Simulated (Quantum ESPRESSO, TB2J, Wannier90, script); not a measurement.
# CrTe: a test of exchange couplings that could not be completed, part 2 of 2

Aim: exchange couplings of CrTe from a Wannier model, and a test of them on the energies of other orders.

Quantum ESPRESSO, Wannier90 and TB2J; PBE, plane waves, collinear spins.

So far. Step 2 (The magnetic state): The run ends ferromagnetic, in the typed pattern. Step 5 (A changed input): Every frozen state needs a function of its own, and at some k-point this window holds more states than there are functions. The top of the frozen window has to come down.

## Step 8: Couplings by TB2J

On the command line:

```sh
$ OMP_NUM_THREADS=1 wann2J.py --posfile POSCAR --efermi 13.6833 --kmesh 7 7 5 --elements Cr --prefix_up w_up --prefix_down w_dn --emin -14.9 --nz 60 --rcut 8 --np 1 --output_path TB2J_results > tb2j.out
```

Numbers of over 12 decimals in the logs are rounded to 6 here.

What it wrote:

```text
TB2J version 0.9.22
Copyright (C) 2018-2026  TB2J group.
This software is distributed with the 2-Clause BSD License, without any warranty. For more details, see the LICENSE file delivered with this software.
Reading atomic structure from file ./POSCAR.
Reading Wannier90 hamiltonian: spin up.
Reading Wannier90 hamiltonian: spin down.
Starting to calculate exchange.
Using CPU for calculation.
starting to prepare eigenvalues and eigenvectors for 245 k-points...
Finished preparing eigenvalues and eigenvectors.
starting to prepare eigenvalues and eigenvectors for 245 k-points...
Finished preparing eigenvalues and eigenvectors.
A gap is found at -14.382732, set emin to it.
Green's function Calculation started.
All calculation finished. The results are in TB2J_results directory.
```

The job ended (1 MPI rank of Arm Neoverse V2, shared host).

The first shells as TB2J gives them (meV; mean, least and largest), not tested:

| pair | distance (Å) | pairs | mean | least | largest |
| --- | --- | --- | --- | --- | --- |
| Cr-Cr | 3.106 | 4 | -25.6 | -26.2 | -25.1 |
| Cr-Cr | 3.981 | 12 | 0.843 | 0.790 | 0.937 |
| Cr-Cr | 5.049 | 24 | 2.54 | 2.33 | 2.79 |
| Cr-Cr | 6.211 | 4 | 0.282 | 0.185 | 0.379 |
| Cr-Cr | 6.895 | 12 | -0.416 | -0.467 | -0.381 |

## Step 9: Order ferro ++

The input, order.in:

```
&control
  calculation = 'scf', prefix = 'w', outdir = './tmp', pseudo_dir = './pseudo'
/
&system
  ibrav = 0, nat = 4, ntyp = 2
  ecutwfc = 80
  occupations = 'smearing', smearing = 'fd', degauss = 0.003675
  nspin = 2
  starting_magnetization(1) = 0.321
/
&electrons
  conv_thr = 1e-07, mixing_beta = 0.25, mixing_mode = 'local-TF', electron_maxstep = 100
/
CELL_PARAMETERS angstrom
 3.98100000 0.00000000 0.00000000
 -1.99050000 3.44764713 0.00000000
 0.00000000 0.00000000 6.21100000
ATOMIC_SPECIES
 Cr 1.0 Cr.upf
 Te 1.0 Te.upf
ATOMIC_POSITIONS crystal
 Cr 0.00000000 0.00000000 0.00000000
 Cr 0.00000000 0.00000000 0.50000000
 Te 0.33333333 0.66666667 0.25000000
 Te 0.66666667 0.33333333 0.75000000
K_POINTS automatic
 9 9 5 0 0 0
```

On the command line:

```sh
$ OMP_NUM_THREADS=1 mpirun -n 4 pw.x -nk 4 -in order.in > order.out
```

What it wrote:

```text
[excerpt: banner, timings and solver notes left out]
[banner, memory and clock lines left out]
     bravais-lattice index     =            0
     lattice parameter (alat)  =       7.5230  a.u.
     unit-cell volume          =     575.2718 (a.u.)^3
     number of atoms/cell      =            4
     number of atomic types    =            2
     number of electrons       =        60.00
[...]
xc contribution           =    -151.98666307 Ry
     ewald contribution        =    -485.94229085 Ry
     total magnetization       =     7.42 Bohr mag/cell
     absolute magnetization    =     7.90 Bohr mag/cell
     convergence has been achieved in  11 iterations
     XML data file, charge density, pseudopotentials, collected wavefunctions
                                        0.00s GPU  (     748 calls)
                                        0.00s GPU  (     748 calls)
[key lines of the parts left out:]
!    total energy              =    -775.46492734 Ry
the Fermi energy is    13.6672 ev
```

Elapsed: 81 s, on 4 MPI ranks.

The run ends ferromagnetic, with a largest moment of 3.47 μB and 0.001 eV an atom from the first run.

## Step 10: Order antiferro +−

order.in: that of step 9 with these lines changed.

```diff
@@ -4,3 +4,3 @@
 &system
-  ibrav = 0, nat = 4, ntyp = 2
+  ibrav = 0, nat = 4, ntyp = 3
   ecutwfc = 80
@@ -9,2 +9,3 @@
   starting_magnetization(1) = 0.321
+  starting_magnetization(2) = -0.321
 /
@@ -18,7 +19,8 @@
 ATOMIC_SPECIES
- Cr 1.0 Cr.upf
+ Cr1 1.0 Cr.upf
+ Cr2 1.0 Cr.upf
  Te 1.0 Te.upf
 ATOMIC_POSITIONS crystal
- Cr 0.00000000 0.00000000 0.00000000
- Cr 0.00000000 0.00000000 0.50000000
+ Cr1 0.00000000 0.00000000 0.00000000
+ Cr2 0.00000000 0.00000000 0.50000000
  Te 0.33333333 0.66666667 0.25000000
```

What it wrote:

```text
[excerpt: banner, timings and solver notes left out]
[banner, memory and clock lines left out]
     bravais-lattice index     =            0
     lattice parameter (alat)  =       7.5230  a.u.
     unit-cell volume          =     575.2718 (a.u.)^3
     number of atoms/cell      =            4
     number of atomic types    =            3
     number of electrons       =        60.00
[...]
xc contribution           =    -151.89942395 Ry
     ewald contribution        =    -485.94229085 Ry
     total magnetization       =     0.00 Bohr mag/cell
     absolute magnetization    =     7.28 Bohr mag/cell
     convergence has been achieved in  12 iterations
     XML data file, charge density, pseudopotentials, collected wavefunctions
                                        0.00s GPU  (    1240 calls)
                                        0.00s GPU  (    1240 calls)
[key lines of the parts left out:]
!    total energy              =    -775.45446907 Ry
the Fermi energy is    13.4497 ev
```

Elapsed: 2 min, on 4 MPI ranks.

The run ends antiferromagnetic, with a largest moment of 3.27 μB and 0.036 eV an atom from the first run.

## Step 11: Order antiferro q=(0,1/2,0) +−+−

order.in: that of step 10 with these lines changed.

```diff
@@ -4,3 +4,3 @@
 &system
-  ibrav = 0, nat = 4, ntyp = 3
+  ibrav = 0, nat = 8, ntyp = 3
   ecutwfc = 80
@@ -16,3 +16,3 @@
  3.98100000 0.00000000 0.00000000
- -1.99050000 3.44764713 0.00000000
+ -3.98100000 6.89529427 0.00000000
  0.00000000 0.00000000 6.21100000
@@ -24,6 +24,10 @@
  Cr1 0.00000000 0.00000000 0.00000000
- Cr2 0.00000000 0.00000000 0.50000000
- Te 0.33333333 0.66666667 0.25000000
- Te 0.66666667 0.33333333 0.75000000
+ Cr2 0.00000000 0.50000000 0.00000000
+ Cr1 0.00000000 0.00000000 0.50000000
+ Cr2 0.00000000 0.50000000 0.50000000
+ Te 0.33333333 0.33333333 0.25000000
+ Te 0.33333333 0.83333333 0.25000000
+ Te 0.66666667 0.16666667 0.75000000
+ Te 0.66666667 0.66666667 0.75000000
 K_POINTS automatic
- 9 9 5 0 0 0
+ 10 5 5 0 0 0
```

What it wrote:

```text
[excerpt: banner, timings and solver notes left out]
[banner, memory and clock lines left out]
     bravais-lattice index     =            0
     lattice parameter (alat)  =       7.5230  a.u.
     unit-cell volume          =    1150.5437 (a.u.)^3
     number of atoms/cell      =            8
     number of atomic types    =            3
     number of electrons       =       120.00
[...]
xc contribution           =    -303.89256842 Ry
     ewald contribution        =    -971.88458122 Ry
     total magnetization       =     0.00 Bohr mag/cell
     absolute magnetization    =    14.98 Bohr mag/cell
     convergence has been achieved in  13 iterations
     XML data file, charge density, pseudopotentials, collected wavefunctions
                                        0.00s GPU  (    1738 calls)
                                        0.00s GPU  (    1738 calls)
[key lines of the parts left out:]
!    total energy              =   -1550.90663879 Ry
the Fermi energy is    13.6603 ev
```

Elapsed: 11 min, on 4 MPI ranks.

The run ends antiferromagnetic, with a largest moment of 3.35 μB and 0.040 eV an atom from the first run.

## Step 12: Summary of results

```yaml
test_of_the_couplings: not completed
```

**Reading.** The Wannier model misses the run's bands near the Fermi energy by more than the limits of 50 meV r.m.s. or 400 meV, so its couplings aren't tested.

[Logs and program files are shortened in this print: banners, set-up blocks, solver, clock and traceback lines can be left out without a mark of their own.]

[Logs are printed without paths, hosts, clocks, repeated set-up lines and the standing remarks that a program may print on its own settings, such as how far it seeks lower states.]

[Hosts, paths, dates, database ids (printed as entryN), source tags and the programs' standing remarks are cut or masked in the printed files.]

[Where a cell is said to come from a database of computed structures, the database is the Materials Project.]

[Lattice constants of own cells that a recipe calls measured were typed without a cited source.]

[This study's Quantum ESPRESSO runs used version 7.5.]
